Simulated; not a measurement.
# The gap of Ag2S (P2_1/c): a ladder of methods and an error budget, part 3 of 3

The study climbs from cheap functionals to G0W0 on Ag2S (P2_1/c) and then asks what each convergence step is worth.

Density functionals, hybrids, G0W0, plane waves, PAW. Known limits of the many-body steps: not at the basis limit; d shell near the gap, gap tends to lie low; no spin-orbit coupling; coarse k mesh.

So far. Step 10 (G0W0@HSE06, 4×2×2 mesh, 1045 empty bands, screening to …): Against the run with 4×2×2 mesh, 1045 empty bands, screening to 160 eV on LDA, the gap moves by +0.42 eV, while the start moved by +0.70 eV. Step 11 (G0W0@LDA, 4×2×2 mesh, 1045 empty bands, screening to …): Against the run with 4×2×2 mesh, 1045 empty bands, screening to 160 eV, the gap moves by +0.03 eV.

In doubt: one-shot GW on d or f shells is unsure (steps 7, 8, 9, 10, 11, 12, 13), so the values of those runs are not to be relied on; masses and optical values from hybrid runs of this build are listed as unsure (steps 10, 13), which bears on the screening that GW takes from such a start.

### Step 12. G0W0@LDA, 4×2×2 mesh, 1548 empty bands, screening to 208 eV, hard PAW files

Level of this step: G0W0 on LDA, plane waves, PAW.

Other atomic data (hard PAW) test the pseudisation: the cutoff goes from 420 to 510 eV, with the same valence electrons. Bands and screening cutoff change too, so the step is no clean test of the files.

Input file input.yaml:

```yaml
crystal:
  lattice:
    - [4.231, 0.0, 0.0]
    - [0.0, 6.93, 0.0]
    - [-2.9302236439, 0.0, 7.7552644279]
  atoms:
    - { symbol: Ag, position: [0.4562, 0.9831, 0.6925] }
    - { symbol: Ag, position: [0.5438, 0.4831, 0.8075] }
    - { symbol: Ag, position: [0.5438, 0.0169, 0.3075] }
    - { symbol: Ag, position: [0.4562, 0.5169, 0.1925] }
    - { symbol: Ag, position: [0.8535, 0.6787, 0.5638] }
    - { symbol: Ag, position: [0.1465, 0.1787, 0.9362] }
    - { symbol: Ag, position: [0.1465, 0.3213, 0.4362] }
    - { symbol: Ag, position: [0.8535, 0.8213, 0.0638] }
    - { symbol: S, position: [0.2388, 0.762, 0.8694] }
    - { symbol: S, position: [0.7612, 0.262, 0.6306] }
    - { symbol: S, position: [0.7612, 0.238, 0.1306] }
    - { symbol: S, position: [0.2388, 0.738, 0.3694] }
kpoints:
  mp_grid: { grid: [4, 2, 2] }
hamiltonian:
  xc: lda
  pseudopotentials: { kind: paw, source: dft }
scf:
  occupations: { method: fixed }
gw:
  n_empty_bands: 1548
  ecut_chi: 208.0
  qp_bands: [v4, c4]
  qp_kpoints: band_edges
  screening: { model: contour_deformation }
```

On the command line:

```bash
$ dft run input.yaml --threads 3 --pin off --max-ram 92160MiB --backend cuda --events-out ev --progress --plain --runs-dir out --devices 1 --max-vram 13GiB
```

Numbers of over 12 decimals in the logs are rounded to 6 here.

The program printed:

```text
GPUs: using 1 of 1 available (devices: 1).
[...]
GPU FFT provider: cuFFT
GPU libraries: cuBLAS 13.8.2, cuFFT 12.4.0, cuSOLVER 12.3.4
Crystal: 12 atoms, lattice volume = 227.391 Å³
Basis set: ecut = 510 eV, 5955 PW (Γ)
Bands: 106, of which v1, the nominal top of the filled ones, is band 88 counted from 1 (87 counted from 0)
Symmetry: 4 space group operations
[...]
k-points: 12 of 16
[...]
0    92     15.6196   -12.4520    -4.3034   -17.0411  0.7507    15.9084    15.9051  root
[...]
11    89     15.0005   -10.7417    -4.1096   -15.0756  0.7553    15.2268    15.2248  root
    11    90     15.0005   -10.7417    -4.1096   -15.0756  0.7553    15.2268    15.2248  root
    11    91     15.6314   -11.2431    -4.1121   -15.5672  0.7523    15.8442    15.8434  root
    11    92     15.6314   -11.2431    -4.1121   -15.5672  0.7523    15.8442    15.8434  root
[key lines of the parts left out:]
SCF converged after 9 iterations
Free energy (F): -63240.947649 eV
Fermi energy:    12.765033 eV
```

Run time: 3 min. Hardware: 1 × NVIDIA H100 80GB HBM3 (shared by 6 runs) with 3 threads of AMD EPYC 7R13 (Zen 3), shared host; peak memory 7.9 GiB.

Numbers from this step:

- bands summed: 1636
- RPA ε∞ on this mesh (eigenvalues): 15.74, 16.81, 23.75
- plane waves in the screening matrix: 1531
- G0W0 gap on the mesh: 0.9798 eV
- k of the valence top: 0, 0, 0
- k of the conduction bottom: 0, 0, 0
- starting gap on the mesh: 0.6000 eV
- least direct G0W0 gap on the computed points: 0.9798 eV

Against the run with 4×2×2 mesh, 1045 empty bands, screening to 160 eV, the gap moves by +0.001 eV.

### Step 13. G0W0@PBE0, 4×2×2 mesh, 1045 empty bands, screening to 160 eV

This step: G0W0 on PBE0, plane waves, PAW.

input.yaml, as its differences from that of step 12:

```diff
@@ -21,4 +21,3 @@
 hamiltonian:
-  xc: lda
-  pseudopotentials: { kind: paw, source: dft }
+  xc: pbe0
 scf:
@@ -26,4 +25,4 @@
 gw:
-  n_empty_bands: 1548
-  ecut_chi: 208.0
+  n_empty_bands: 1045
+  ecut_chi: 160.0
   qp_bands: [v4, c4]
```

The program printed:

```text
GPUs: using 1 of 1 available (devices: 1).
[...]
GPU FFT provider: cuFFT
GPU libraries: cuBLAS 13.8.2, cuFFT 12.4.0, cuSOLVER 12.3.4
Crystal: 12 atoms, lattice volume = 227.391 Å³
Basis set: ecut = 420 eV, 4439 PW (Γ)
Bands: 106, of which v1, the nominal top of the filled ones, is band 88 counted from 1 (87 counted from 0)
Symmetry: 4 space group operations
[...]
k-points: 12 of 16
[...]
0    91     15.1693    -9.3294    -3.7701   -12.7626  0.8150    14.8336    14.8323  root
     0    92     15.7513    -8.9317    -3.7975   -12.3854  0.8116    15.4087    15.4075  root
[...]
11    89     15.1004    -9.6541    -3.8869   -13.2083  0.8132    14.7689    14.7677  root
    11    90     15.1004    -9.6541    -3.8869   -13.2083  0.8132    14.7689    14.7677  root
    11    91     15.6941   -10.0555    -3.8324   -13.5696  0.8102    15.3770    15.3758  root
    11    92     15.6941   -10.0555    -3.8324   -13.5696  0.8102    15.3770    15.3758  root
[key lines of the parts left out:]
Free energy (F): -64357.668896 eV
Fermi energy:    10.987874 eV
```

It took 6.4 min on 1 × NVIDIA H100 80GB HBM3 (shared by 6 runs) with 3 threads; peak memory 4.7 GiB.

This step gave:

* bands summed: 1133
* RPA ε∞ on this mesh (eigenvalues): 6.867, 7.541, 7.995
* plane waves in the screening matrix: 1043
* G0W0 gap on the mesh: 1.558 eV
* k of the valence top: 0, 0, 0
* k of the conduction bottom: 0, 0, 0
* starting gap on the mesh: 1.950 eV
* least direct G0W0 gap on the computed points: 1.558 eV

Against the run with 4×2×2 mesh, 1045 empty bands, screening to 160 eV on HSE06, the gap moves by +0.16 eV, while the start moved by +0.65 eV.

### Step 14. The ladder

Times are wall times on 1 × NVIDIA H100 80GB HBM3 (shared by 6 runs) with 3 threads of AMD EPYC 7R13 (Zen 3), shared host, good to a factor of about two. G0W0 rows are gaps on the mesh, lowered by the amount that the mesh misses the start's edges, a rough step that assumes the same correction there.

```
                                    level  gap (eV)  least direct gap (eV)     time
                                      LDA      0.57                   0.60     20 s
                                  LDA+SOC      0.57                   0.59     23 s
                                    HSE06      1.28                   1.30     46 s
                                     PBE0      1.93                   1.95     48 s
               G0W0@LDA (171 empty bands)      0.93                      -     18 s
               G0W0@LDA (485 empty bands)      0.95                      -     27 s
              G0W0@LDA (1045 empty bands)      0.95                      -  2.6 min
            G0W0@HSE06 (1045 empty bands)      1.38                      -  5.1 min
G0W0@LDA (1045 empty bands, plasmon pole)      0.98                      -  2.6 min
    G0W0@LDA (1548 empty bands, hard PAW)      0.95                      -    3 min
             G0W0@PBE0 (1045 empty bands)      1.54                      -  6.4 min
```

### Step 15. Adding up the best estimate

```
                                                                   term      eV  running total (eV)
                                             G0W0 on the mesh, top rung   0.978               0.978
to the limit, by a line in one over the bands through the two top rungs  +0.005               0.983
                                                band edges off the mesh  −0.026               0.957
                                            spin-orbit change, from LDA  −0.001               0.956
```

Changes that are not added in, each against a run with equal bands and cutoff:

```
                                 change     eV
                            start HSE06  +0.42
plasmon pole in place of full frequency  +0.03
                             start PBE0  +0.58
```

### Step 16. What came out

| Quantity | Value |
| --- | --- |
| LDA gap | 0.57 eV, indirect (only 30 meV under the direct gap) |
| HSE06 | 1.28 eV |
| PBE0 | 1.93 eV |
| G0W0, top rung on the mesh | 0.98 eV |
| best estimate, G0W0@LDA with spin-orbit change | 0.96 eV |
| GW settings of the top rung | 4×2×2 mesh, 1045 empty bands, screening to 160 eV |
| known limits | one-shot GW, static lattice; one k mesh, untested; d shell near the gap, gap tends to lie low; coarse k mesh |

In words: The best estimate for G0W0@LDA is 0.96 eV, indirect (only 22 meV under the direct gap) by LDA+SOC, against 0.57 eV at the start (both with spin-orbit coupling). The pair of rungs below gives a limit +0.01 eV away. On hard PAW files with 1636 bands the gap on the mesh is 0.98 eV, against a limit of 0.98 eV on default PAW files; that run is itself short of its own limit, so the pair doesn't isolate the files. Of the changes left open the largest, +0.58 eV, comes from starting at PBE0. Among the functionals HSE06 comes nearest: +0.32 eV from the estimate. The RPA ε∞ on the GW mesh averages 18.8 against 13.3 from perturbation theory, which takes a denser mesh of its own: the GW mesh overstates the screening, which tends to leave the correction low. All runs took 28 min, 73 % of it in G0W0. The 4×2×2 mesh is coarse for this cell (its supercell is 14 Å along the shortest edge). The RPA ε∞ on it, from the LDA start, is 15.78, 16.85 and 23.84; such meshes misread the long-range screening, most where the gap is narrow. A d shell, filled or nearly so, lies near the gap. One-shot GW converges very slowly in bands there, not always from below, and on a semilocal start the gap tends to come out low; starts rich in exact exchange can overshoot instead.

[Paths, hosts, dates, memory and timing lines, banners, echoed tables and standing remarks are left out of the program output.]

[Logs are printed without paths, hosts, clocks, repeated set-up lines and the standing remarks that a program may print on its own settings, such as how far it seeks lower states.]

[Runs of the session that timed out or met a known fault of the program may be left out.]

[Cells called generated may have been cut or substituted from an entry of the Crystallography Open Database or the Materials Project.]

[Hosts, paths, dates, database ids (printed as entryN), source tags and the programs' standing remarks are cut or masked in the printed files.]
